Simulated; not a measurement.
## MoSe2 (P6_3/mmc): pressure against volume, fitted and tested on a withheld row

The database entry behind the starting cell has ideal inner coordinates that were not refined, so it need not match the best structure at ambient conditions.

System: MoSe2 (P6_3/mmc), 4 Se and 2 Mo in the cell. From the study “Phonons of MoSe2 (P6_3/mmc) against volume”.

Method: DFT LDA, scalar-relativistic, plane waves, PAW; PAW set soft_1. Settings shared by all rows: cutoff 420 eV. The PAW files were made for PBE; the program adapts parts of them to the functional of the run, but their partial waves stay those of PBE, an approximation that was not tested in this session. Only the zone centre was solved, so an instability at another wavevector cannot show here.

Each row is one cell with its response, relaxed at fixed volume as far as symmetry leaves anything free; energies are extrapolated to zero smearing, and E0 is that at rest; the axis is the Cartesian z axis of the cell; shape and atoms are relaxed in each cell where symmetry leaves them free.

Results; the value marked ? is withheld:

```tsv
volume (Å³/atom)	pressure (GPa)
17.464	7.960
17.852	5.695
18.24	3.792
18.628	?
19.016	0.963
19.21	0.435
19.404	-0.006
19.792	-0.726
20.18	-1.212
20.569	-1.490
```

What pressure should the row at volume = 18.628 Å³/atom hold? Fit a suitable law to the other rows.

**Law.** The bulk modulus is B = −dP/d ln V, and it changes with volume, so the pressure is fitted as a parabola in u = ln(V/19.21). In symbols, P = c0 + c1 u + c2 u², with pressure in GPa.

**Fit.** Least squares on 9 rows gives c0 = 0.43955, c1 = -49.0924 and c2 = 310.591.

```tsv
volume (Å³/atom)	u	computed	fit	computed − fit
17.464	-0.095289	7.960	7.9377	0.0223
17.852	-0.073315	5.695	5.7083	-0.0133
18.24	-0.051814	3.792	3.8171	-0.0251
19.016	-0.01015	0.963	0.9698	-0.0068
19.21	0	0.435	0.4395	-0.0045
19.404	0.010048	-0.006	-0.0224	0.0164
19.792	0.029847	-0.726	-0.7490	0.0230
20.18	0.049261	-1.212	-1.2251	0.0131
20.569	0.068354	-1.490	-1.4649	-0.0251
```

At V = 19.21, where u = 0, the slope gives B = −dP/d ln V = 49.1 GPa. The fit crosses zero pressure at u = 0.00953, V = 19.39 Å³/atom.

**Prediction.** At volume = 18.628 Å³/atom, u = -0.030765, so the law predicts 2.2439 GPa. The computed value is 2.222 GPa, 0.0219 below the prediction (1.0 % of it). The row lies between fitted rows, so this is an interpolation. The miss is about equal to the rms residual of the fit, 0.0182.

Measured cost of this study's runs, whether or not they are used above (LDA, MoSe2, 6 atoms, cutoff 420 eV), all on 8 threads of Arm Neoverse V1, shared host:

| run | k-mesh | runs | wall time |
| --- | --- | --- | --- |
| cell relaxation | 9×9×2 | 1 | 11 s |
| cell relaxation | 12×12×3 | 10 | 4.7 to 15 s each |
| DFPT phonons and Raman tensors | 12×12×3 | 1 | 19 min |
| DFPT phonons | 12×12×3 | 9 | 2.3 to 2.6 min each |

[Logs are printed without paths, hosts, clocks, repeated set-up lines and the standing remarks that a program may print on its own settings, such as how far it seeks lower states.]

[Hosts, paths, dates, database ids (printed as entryN), source tags and the programs' standing remarks are cut or masked in the printed files.]
